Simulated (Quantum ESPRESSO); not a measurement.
# ZrC (Fm-3m): phonons by level of theory, part 4 of 6

How much do the vibrations of ZrC (Fm-3m) move from one level of theory to another?

Quantum ESPRESSO 7.5; DFT LDA, scalar-relativistic, plane waves, PseudoDojo norm-conserving pseudopotentials.

So far, highest optical zone-centre mode (no LO-TO term) (cm⁻¹): step 6 (zone-centre analysis) 448; step 10 (PBEsol PseudoDojo norm-conserving, cell volume +1.8 %) 441; step 15 (PBE PseudoDojo norm-conserving, cell volume +4.4 %) 418.

The database entry behind the starting cell differs from later determinations by our own check (an axis about 0.7 % long against later determinations), so it need not match the best structure at ambient conditions.

## (19) Hessian of the dispersion term, PBE+D3(BJ), GBRV ultrasoft

Level of this step: DFT PBE+D3(BJ), scalar-relativistic, plane waves, GBRV ultrasoft pseudopotentials (Quantum ESPRESSO).

The dispersion term is no part of the electronic response, so its second derivatives are made apart and read by ph.x.

Contents of d3hess.in:

```
&INPUT
  prefix = 'x'
  outdir = './tmp'
  step   = 0.001
/
```

Started as:

```console
> d3hess.x -in d3hess.in > d3hess.out
```

What it wrote:

```text
[banner, memory and clock lines left out]
Program d3hess v.7.5

     ./tmp/x.save/

     IMPORTANT: XC functional enforced from input :
     Exchange-correlation= PBE
                           (   1   4   3   4   0   0   0)
     Any further DFT definition will be discarded
     Please, verify this is what you really want

     G-vector sticks info

     Check: negative core charge=   -0.000001

     negative rho (up, down):  6.418E-02 0.000E+00

     Differentiation step:           0.001000000000
     DFT-D3 version:    4
     DFT-D3 threebody: F
     Using a general (and memory consuming) algorithm for any q

 |G(force)| =   9.5439689250172190E-003  supercell gradient
 |G(force)| =   2.7263158495258925E-008  supercell gradient for atoms in the unit cell
 |G(force)| =   2.7263158495258925E-008  unit cell gradient

     Number of images for CN:    8   8   8

     Number of images for VdW:   19  19  19

     DFT-D3 dispersion forces in the unit cell:
     atom    1 type  1   force =    -0.00000001    0.00000001    0.00000001
     atom    2 type  2   force =     0.00000001   -0.00000001   -0.00000001

     Number of cells replicated along each semiaxis:   19  19  19

     Number of cells used for Hessian allocations:   19  19  19
     Number of cells in the supercell (Hessian):     59319
     Number of atoms in the supercell (Hessian):    118638
     Hessian allocation dimensions:   2135484

     Three body terms in DFT-D3 disabled for Hessian calculation
     Displacement step:    1   1  -1

 |G(force)| =   1.6021203060677031E-002  supercell gradient
 |G(force)| =   1.9598095221639791E-007  supercell gradient for atoms in the unit cell
 |G(force)| =   1.9598095221639791E-007  unit cell gradient
     Displacement step:    1   1   1

 |G(force)| =   1.6021013633804818E-002  supercell gradient
 |G(force)| =   1.7781461633004516E-007  supercell gradient for atoms in the unit cell
 |G(force)| =   1.7781461633004516E-007  unit cell gradient
 |H(unit cell)| =   3.5562050163342354E-007
     Displacement step:    1   2  -1

 |G(force)| =   1.6021013633804922E-002  supercell gradient
 |G(force)| =   1.7781461633076514E-007  supercell gradient for atoms in the unit cell
 |G(force)| =   1.7781461633076514E-007  unit cell gradient
     Displacement step:    1   2   1

 |G(force)| =   1.6021203060677270E-002  supercell gradient
 |G(force)| =   1.9598095222212285E-007  supercell gradient for atoms in the unit cell
 |G(force)| =   1.9598095222212285E-007  unit cell gradient
 |H(unit cell)| =   3.5562050163037380E-007
     Displacement step:    1   3  -1

 |G(force)| =   1.6021013633805099E-002  supercell gradient
 |G(force)| =   1.7781461633179254E-007  supercell gradient for atoms in the unit cell
 |G(force)| =   1.7781461633179254E-007  unit cell gradient
     Displacement step:    1   3   1

 |G(force)| =   1.6021203060677679E-002  supercell gradient
 |G(force)| =   1.9598095221902946E-007  supercell gradient for atoms in the unit cell
 |G(force)| =   1.9598095221902946E-007  unit cell gradient
 |H(unit cell)| =   3.5562050163489383E-007
     Displacement step:    2   1  -1

 |G(force)| =   9.5439940175629304E-003  supercell gradient
 |G(force)| =   7.7127354539381078E-008  supercell gradient for atoms in the unit cell
 |G(force)| =   7.7127354539381078E-008  unit cell gradient
     Displacement step:    2   1   1

 |G(force)| =   9.5442059823728238E-003  supercell gradient
 |G(force)| =   9.5293690429091955E-008  supercell gradient for atoms in the unit cell
 |G(force)| =   9.5293690429091955E-008  unit cell gradient
 |H(unit cell)| =   1.5424597805023002E-007
     Displacement step:    2   2  -1

 |G(force)| =   9.5442059823728203E-003  supercell gradient
 |G(force)| =   9.5293690425612238E-008  supercell gradient for atoms in the unit cell
 |G(force)| =   9.5293690425612238E-008  unit cell gradient
     Displacement step:    2   2   1

 |G(force)| =   9.5439940175628315E-003  supercell gradient
 |G(force)| =   7.7127354537636627E-008  supercell gradient for atoms in the unit cell
 |G(force)| =   7.7127354537636627E-008  unit cell gradient
 |H(unit cell)| =   1.5424597805029268E-007
     Displacement step:    2   3  -1

 |G(force)| =   9.5442059823729625E-003  supercell gradient
 |G(force)| =   9.5293690429483893E-008  supercell gradient for atoms in the unit cell
 |G(force)| =   9.5293690429483893E-008  unit cell gradient
     Displacement step:    2   3   1

 |G(force)| =   9.5439940175628315E-003  supercell gradient
 |G(force)| =   7.7127354540818639E-008  supercell gradient for atoms in the unit cell
 |G(force)| =   7.7127354540818639E-008  unit cell gradient
 |H(unit cell)| =   1.5424597805384505E-007

     Writing Hessian on file: ./tmp/x.hess

Note: The following floating-point exceptions are signalling: IEEE_UNDERFLOW_FLAG
```

Elapsed: 2.4 s, on 1 thread of Arm Neoverse V1, shared host.

## (20) Linear response at Γ, PBE+D3(BJ), GBRV ultrasoft

It starts from a fresh copy of the ground state of step 18.

Contents of ph.in:

```
phonons
&INPUTPH
  prefix       = 'x'
  outdir       = './tmp'
  fildyn       = 'g.dyn'
  tr2_ph       = 1.0d-18
  alpha_mix(1) = 0.4
  nmix_ph      = 8
/
0.000000000000 0.000000000000 0.000000000000
```

Started as:

```console
> OMP_NUM_THREADS=1 mpirun -n 4 ph.x -nk 4 -in ph.in > ph.out
```

What it wrote:

```text
[banners, grids, parts of the stress and lines that vanish by symmetry left out]
[banner, memory and clock lines left out]
Program PHONON v.7.5

[...]
Exchange-correlation= PBE
                           (   1   4   3   4   0   0   0)
[...]
kinetic-energy cut-off    =      45.0000  Ry
     charge density cut-off    =     270.0000  Ry
     convergence threshold     =      1.0E-18
[...]
Exchange-correlation= PBE
                           (   1   4   3   4   0   0   0)
[...]
q = (   0.0000000   0.0000000   0.0000000 )
     49 Sym.Ops. (with q -> -q+G )
     G cutoff =  533.1222  (  12939 G-vectors)     FFT grid: ( 36, 36, 36)
     G cutoff =  355.4148  (   6975 G-vectors)  smooth grid: ( 27, 27, 27)
     number of k points=   145  Marzari-Vanderbilt smearing, width (Ry)=  0.0200
[...]
Mode symmetry, O_h (m-3m)  point group:
[...]
Representation #   1 modes #   1   2   3
[...]
End of self-consistent calculation
     Convergence has been achieved
     Representation #   2 modes #   4   5   6
[...]
End of self-consistent calculation
     Convergence has been achieved
[...]
q = (    0.000000000   0.000000000   0.000000000 )
[...]
freq (    1) =       0.044912 [THz] =       1.498088 [cm-1]
     freq (    2) =       0.044912 [THz] =       1.498088 [cm-1]
     freq (    3) =       0.044912 [THz] =       1.498088 [cm-1]
     freq (    4) =      13.113896 [THz] =     437.432497 [cm-1]
     freq (    5) =      13.113896 [THz] =     437.432497 [cm-1]
     freq (    6) =      13.113896 [THz] =     437.432497 [cm-1]
[...]
Mode symmetry, O_h (m-3m)  point group:
     freq (   1-   3) =          1.5  [cm-1]   --> T_1u G_15  G_4- I
     freq (   4-   6) =        437.4  [cm-1]   --> T_1u G_15  G_4- I
```

It took 1.8 min on 4 MPI ranks; 7.3 min of CPU time.

Numbers from this step:

| Property | Result |
| --- | --- |
| largest acoustic frequency at the zone centre before the sum rule | 1.5 cm⁻¹ |
| highest optical zone-centre mode (no LO-TO term) | 437.4 cm⁻¹ |
| lowest optical zone-centre mode | 437.4 cm⁻¹ |

The acoustic modes at Γ come out as far as 1.5 cm⁻¹ from zero, where they should vanish, a small numerical error.

## (21) Modes with the sum rule, PBE+D3(BJ), GBRV ultrasoft

Contents of dynmat.in:

```
&INPUT
  fildyn = 'g.dyn'
  asr    = 'simple'
  fileig = 'dynmat.eig'
/
```

Started as:

```console
> dynmat.x -in dynmat.in > dynmat.out
```

What it wrote:

```text
[banner, memory and clock lines left out]
Program DYNMAT v.7.5

     Reading Dynamical Matrix from file g.dyn
     ...Force constants read
     ...epsilon and Z* not read (not found on file)
     A direction for q was not specified:TO-LO splitting will be absent

     Polarizability (A^3 units)
     multiply by 1.000000 for Clausius-Mossotti correction
         0.000000    0.000000    0.000000
         0.000000    0.000000    0.000000
         0.000000    0.000000    0.000000

     IR activities are in (D/A)^2/amu units

# mode   [cm-1]    [THz]      IR
    1     -0.00   -0.0000    0.0000
    2     -0.00   -0.0000    0.0000
    3      0.00    0.0000    0.0000
    4    437.41   13.1132    0.0000
    5    437.41   13.1132    0.0000
    6    437.41   13.1132    0.0000
```

Run time: 0.46 s. Hardware: 1 thread.

Unit eigenvectors of the mass-weighted matrix after the sum rule; no LO-TO term. The modes at Γ (shares of kinetic energy by element, %):

```tsv
mode	frequency (cm⁻¹)	symmetry	Zr %	C %
1	0.0	acoustic	88	12
2	0.0	acoustic	88	12
3	0.0	acoustic	88	12
4	437.4	T1u	12	88
5	437.4	T1u	12	88
6	437.4	T1u	12	88
```

With PBE+D3(BJ) and GBRV ultrasoft the highest optical mode lies at 437 cm⁻¹, -2.4 % from the first level, in a cell 1.9 % larger.

## (22) A frozen mode, PBE+D3(BJ), GBRV ultrasoft

The atoms are moved along one mode, by 0.015 Å at most in any Cartesian component, and the restoring forces give its frequency without the response code: a check of the response kernel of this functional.

Contents of frozen.in:

```
&CONTROL
  calculation = 'scf'
  prefix      = 'x'
  outdir      = './tmp'
  pseudo_dir  = './pseudo'
  tprnfor     = .true.
/
&SYSTEM
  ibrav           = 2
  celldm(1)       = 8.82899696
  nat             = 2
  ntyp            = 2
  ecutwfc         = 45.0
  ecutrho         = 270.0
  occupations     = 'smearing'
  smearing        = 'mv'
  degauss         = 0.02
  vdw_corr        = 'grimme-d3'
  dftd3_version   = 4
  dftd3_threebody = .false.
/
&ELECTRONS
  conv_thr         = 1.0d-11
  mixing_beta      = 0.7
  electron_maxstep = 100
/
ATOMIC_SPECIES
 Zr     91.2240  Zr.upf
 C      12.0110  C.upf
ATOMIC_POSITIONS crystal
 Zr     0.500422734   0.499577266   0.500422734
 C     -0.003210545   0.003210545  -0.003210545
K_POINTS automatic
 16 16 16 0 0 0
```

Started as:

```console
> OMP_NUM_THREADS=1 mpirun -n 4 pw.x -nk 4 -in frozen.in > frozen.out
```

What it wrote:

```text
[banners, grids, parts of the stress and lines that vanish by symmetry left out]
[banner, memory and clock lines left out]
Program PWSCF v.7.5

[...]
kinetic-energy cutoff     =      45.0000  Ry
     charge density cutoff     =     270.0000  Ry
     scf convergence threshold =      1.0E-11
[...]
Exchange-correlation= SLA  PW   PBE  PBE
                           (   1   4   3   4   0   0   0)
[...]
8 Sym. Ops. (no inversion) found
[...]
number of k points=   349  Marzari-Vanderbilt smearing, width (Ry)=  0.0200
[...]
End of self-consistent calculation
[...]
the Fermi energy is    15.3181 ev
!    total energy              =    -110.82891992 Ry
[...]
convergence has been achieved in  14 iterations
[...]
atom    1 type  1   force =     0.00492509    0.00000000    0.00000000
     atom    2 type  2   force =    -0.00492509    0.00000000    0.00000000
     Total force =     0.006965     Total SCF correction =     0.000000

     XML data file, charge density, pseudopotentials, collected wavefunctions
```

It took 25 s on 4 MPI ranks; 98 s of CPU time.

This step gave:

- frequency from the forces: 437.2 cm⁻¹
- frequency from linear response: 437.4 cm⁻¹

The forces give 437.2 cm⁻¹ against 437.4 cm⁻¹ from linear response after the sum rule.

## (23) Relaxing the cell and atoms, Wu-Cohen GGA, GBRV ultrasoft

The potential files stay those of the level before; they were made for another functional, which input_dft overrides.

This step: DFT Wu-Cohen GGA, scalar-relativistic, plane waves, GBRV ultrasoft pseudopotentials (Quantum ESPRESSO 7.5).

Contents of relax.in:

```
&CONTROL
  calculation   = 'vc-relax'
  prefix        = 'x'
  outdir        = './tmp'
  pseudo_dir    = './pseudo'
  tprnfor       = .true.
  tstress       = .true.
  forc_conv_thr = 2.0d-05
  etot_conv_thr = 1.0d-07
  nstep         = 40
/
&SYSTEM
  ibrav       = 2
  celldm(1)   = 8.77484623
  nat         = 2
  ntyp        = 2
  ecutwfc     = 54
  ecutrho     = 324.0
  input_dft   = 'wc'
  occupations = 'smearing'
  smearing    = 'mv'
  degauss     = 0.02
/
&ELECTRONS
  conv_thr         = 1.0d-11
  mixing_beta      = 0.7
  electron_maxstep = 100
/
&IONS
/
&CELL
  press_conv_thr = 0.2
/
ATOMIC_SPECIES
 Zr     91.2240  Zr.upf
 C      12.0110  C.upf
ATOMIC_POSITIONS crystal
 Zr     0.500000000   0.500000000   0.500000000
 C      0.000000000   0.000000000   0.000000000
K_POINTS automatic
 16 16 16 0 0 0
```

Started as:

```console
> OMP_NUM_THREADS=1 mpirun -n 4 pw.x -nk 4 -in relax.in > relax.out
```

What it wrote:

```text
[banners, grids, parts of the stress and lines that vanish by symmetry left out]
[banner, memory and clock lines left out]
Program PWSCF v.7.5

[...]
Exchange-correlation= WC
                           (   1   4  11   4   0   0   0)
[...]
kinetic-energy cutoff     =      54.0000  Ry
     charge density cutoff     =     324.0000  Ry
     scf convergence threshold =      1.0E-11
[...]
energy convergence thresh.=      1.0E-07
     force convergence thresh. =      2.0E-05
     press convergence thresh. =      2.0E-01
     Exchange-correlation= WC
                           (   1   4  11   4   0   0   0)
[...]
48 Sym. Ops., with inversion, found
[...]
number of k points=   145  Marzari-Vanderbilt smearing, width (Ry)=  0.0200
[...]
End of self-consistent calculation
[...]
the Fermi energy is    15.5414 ev
[...]
scf convergence threshold =      1.0E-13
[...]
press convergence thresh. =      2.0E-01
     Exchange-correlation= WC
                           (   1   4  11   4   0   0   0)
[...]
48 Sym. Ops., with inversion, found
[...]
number of k points=   145  Marzari-Vanderbilt smearing, width (Ry)=  0.0200
[...]
c_bands:  1 eigenvalues not converged
[...]
End of self-consistent calculation
[...]
the Fermi energy is    15.1557 ev
!    total energy              =    -110.69419273 Ry
[...]
convergence has been achieved in  18 iterations
[...]
atom    1 type  1   force =    -0.00000000   -0.00000000    0.00000000
     atom    2 type  2   force =     0.00000000    0.00000000    0.00000000
     Total force =     0.000000     Total SCF correction =     0.000000
[...]
total   stress  (Ry/bohr**3)                   (kbar)     P=       -0.00
[...]
XML data file, charge density, pseudopotentials, collected wavefunctions
```

It took 48 s on 4 MPI ranks.

Step by step:

```tsv
step	energy less that of the first step (eV)	largest force (eV/Å)	pressure (GPa)	volume (Å³)
1	0.0000	0.0000	5.41	25.03
2	-0.0087	0.0000	-1.24	25.73
3	-0.0093	0.0000	-0.04	25.59
4	-0.0093	0.0000	0.00	25.59
5	-0.0093	0.0000	0.00	25.59
```

```tsv
conventional cell, symmetrised	before	after	change
a (Å)	4.643	4.678	+0.7 %
b (Å)	4.643	4.678	+0.7 %
c (Å)	4.643	4.678	+0.7 %
volume (Å³/atom)	12.52	12.79	+2.2 %
```

Final coordinates:

```cif
data_structure
_symmetry_space_group_name_H-M 'P 1'
_symmetry_Int_Tables_number 1
_cell_length_a 3.3077
_cell_length_b 3.3077
_cell_length_c 3.3077
_cell_angle_alpha 60.000
_cell_angle_beta 60.000
_cell_angle_gamma 60.000
_cell_volume 25.59
loop_
_atom_site_label
_atom_site_type_symbol
_atom_site_fract_x
_atom_site_fract_y
_atom_site_fract_z
_atom_site_occupancy
Zr1 Zr 0.50000 0.50000 0.50000 1
C2 C 0.00000 0.00000 0.00000 1
```

This step gave:

```yaml
volume_per_atom: 12.79 Å³
pressure: 0 GPa
```

The volume changes by +2.2 % from the cell with which this run began.

## (24) Self-consistent run for the response, Wu-Cohen GGA, GBRV ultrasoft

Contents of scf.in:

```
&CONTROL
  calculation = 'scf'
  prefix      = 'x'
  outdir      = './tmp'
  pseudo_dir  = './pseudo'
  tprnfor     = .true.
  tstress     = .true.
/
&SYSTEM
  ibrav       = 2
  celldm(1)   = 8.83975879
  nat         = 2
  ntyp        = 2
  ecutwfc     = 45.0
  ecutrho     = 270.0
  input_dft   = 'wc'
  occupations = 'smearing'
  smearing    = 'mv'
  degauss     = 0.02
/
&ELECTRONS
  conv_thr         = 1.0d-12
  mixing_beta      = 0.7
  electron_maxstep = 100
/
ATOMIC_SPECIES
 Zr     91.2240  Zr.upf
 C      12.0110  C.upf
ATOMIC_POSITIONS crystal
 Zr     0.500000000   0.500000000   0.500000000
 C      0.000000000   0.000000000   0.000000000
K_POINTS automatic
 16 16 16 0 0 0
```

Started as:

```console
> OMP_NUM_THREADS=1 mpirun -n 4 pw.x -nk 4 -in scf.in > scf.out
```

What it wrote:

```text
[banners, grids, parts of the stress and lines that vanish by symmetry left out]
[banner, memory and clock lines left out]
Program PWSCF v.7.5

[...]
Exchange-correlation= WC
                           (   1   4  11   4   0   0   0)
[...]
kinetic-energy cutoff     =      45.0000  Ry
     charge density cutoff     =     270.0000  Ry
     scf convergence threshold =      1.0E-12
[...]
Exchange-correlation= WC
                           (   1   4  11   4   0   0   0)
[...]
48 Sym. Ops., with inversion, found
[...]
number of k points=   145  Marzari-Vanderbilt smearing, width (Ry)=  0.0200
[...]
End of self-consistent calculation
[...]
the Fermi energy is    15.1559 ev
!    total energy              =    -110.69408454 Ry
[...]
convergence has been achieved in  20 iterations
[...]
atom    1 type  1   force =    -0.00000000   -0.00000000   -0.00000000
     atom    2 type  2   force =     0.00000000   -0.00000000    0.00000000
     Total force =     0.000000     Total SCF correction =     0.000000
[...]
total   stress  (Ry/bohr**3)                   (kbar)     P=       -0.59
[...]
XML data file, charge density, pseudopotentials, collected wavefunctions
```

The job ended after 15 s (4 MPI ranks).

Read from the output:

| Item | Value |
| --- | --- |
| pressure | -0.059 GPa |

## (25) Linear response at Γ, Wu-Cohen GGA, GBRV ultrasoft

It starts from a fresh copy of the ground state of step 24.

ph.in is that of step 20.

Started as:

```console
> OMP_NUM_THREADS=1 mpirun -n 4 ph.x -nk 4 -in ph.in > ph.out
```

What it wrote:

```text
[banners, grids, parts of the stress and lines that vanish by symmetry left out]
[banner, memory and clock lines left out]
Program PHONON v.7.5

[...]
Exchange-correlation= WC
                           (   1   4  11   4   0   0   0)
[...]
kinetic-energy cut-off    =      45.0000  Ry
     charge density cut-off    =     270.0000  Ry
     convergence threshold     =      1.0E-18
[...]
Exchange-correlation= WC
                           (   1   4  11   4   0   0   0)
[...]
q = (   0.0000000   0.0000000   0.0000000 )
     49 Sym.Ops. (with q -> -q+G )
     G cutoff =  534.4227  (  12939 G-vectors)     FFT grid: ( 36, 36, 36)
     G cutoff =  356.2818  (   7119 G-vectors)  smooth grid: ( 27, 27, 27)
     number of k points=   145  Marzari-Vanderbilt smearing, width (Ry)=  0.0200
[...]
Mode symmetry, O_h (m-3m)  point group:
[...]
Representation #   1 modes #   1   2   3
[...]
End of self-consistent calculation
     Convergence has been achieved
     Representation #   2 modes #   4   5   6
[...]
End of self-consistent calculation
     Convergence has been achieved
[...]
q = (    0.000000000   0.000000000   0.000000000 )
[...]
freq (    1) =       0.045880 [THz] =       1.530400 [cm-1]
     freq (    2) =       0.045880 [THz] =       1.530400 [cm-1]
     freq (    3) =       0.045880 [THz] =       1.530400 [cm-1]
     freq (    4) =      13.081943 [THz] =     436.366638 [cm-1]
     freq (    5) =      13.081943 [THz] =     436.366638 [cm-1]
     freq (    6) =      13.081943 [THz] =     436.366638 [cm-1]
[...]
Mode symmetry, O_h (m-3m)  point group:
     freq (   1-   3) =          1.5  [cm-1]   --> T_1u G_15  G_4- I
     freq (   4-   6) =        436.4  [cm-1]   --> T_1u G_15  G_4- I
```

It took 1.8 min on 4 MPI ranks.

Numbers from this step:

* largest acoustic frequency at the zone centre before the sum rule: 1.53 cm⁻¹
* highest optical zone-centre mode (no LO-TO term): 436.4 cm⁻¹
* lowest optical zone-centre mode: 436.4 cm⁻¹

The acoustic modes at Γ come out as far as 1.5 cm⁻¹ from zero, where they should vanish, a small numerical error.

## (26) Modes with the sum rule, Wu-Cohen GGA, GBRV ultrasoft

dynmat.in is that of step 21.

Started as:

```console
> dynmat.x -in dynmat.in > dynmat.out
```

What it wrote:

```text
[banner, memory and clock lines left out]
Program DYNMAT v.7.5

     Reading Dynamical Matrix from file g.dyn
     ...Force constants read
     ...epsilon and Z* not read (not found on file)
     A direction for q was not specified:TO-LO splitting will be absent

     Polarizability (A^3 units)
     multiply by 1.000000 for Clausius-Mossotti correction
         0.000000    0.000000    0.000000
         0.000000    0.000000    0.000000
         0.000000    0.000000    0.000000

     IR activities are in (D/A)^2/amu units

# mode   [cm-1]    [THz]      IR
    1      0.00    0.0000    0.0000
    2      0.00    0.0000    0.0000
    3      0.00    0.0000    0.0000
    4    436.35   13.0815    0.0000
    5    436.35   13.0815    0.0000
    6    436.35   13.0815    0.0000
```

It took 0.46 s on 1 thread.

Unit eigenvectors of the mass-weighted matrix after the sum rule; no LO-TO term. Modes at Γ, with each element's share of the kinetic energy:

```tsv
mode	frequency (cm⁻¹)	symmetry	Zr %	C %
1	0.0	acoustic	88	12
2	0.0	acoustic	88	12
3	0.0	acoustic	88	12
4	436.4	T1u	12	88
5	436.4	T1u	12	88
6	436.4	T1u	12	88
```

With Wu-Cohen GGA and GBRV ultrasoft the highest optical mode lies at 436 cm⁻¹, -2.7 % from the first level, in a cell 2.2 % larger.

(Part 4 of 6 ends here.)

[Host names and launcher messages were left out of these logs when they were recorded.]

[Logs are printed without paths, hosts, clocks, repeated set-up lines and the standing remarks that a program may print on its own settings, such as how far it seeks lower states.]

[Hosts, paths, dates, database ids (printed as entryN), source tags and the programs' standing remarks are cut or masked in the printed files.]
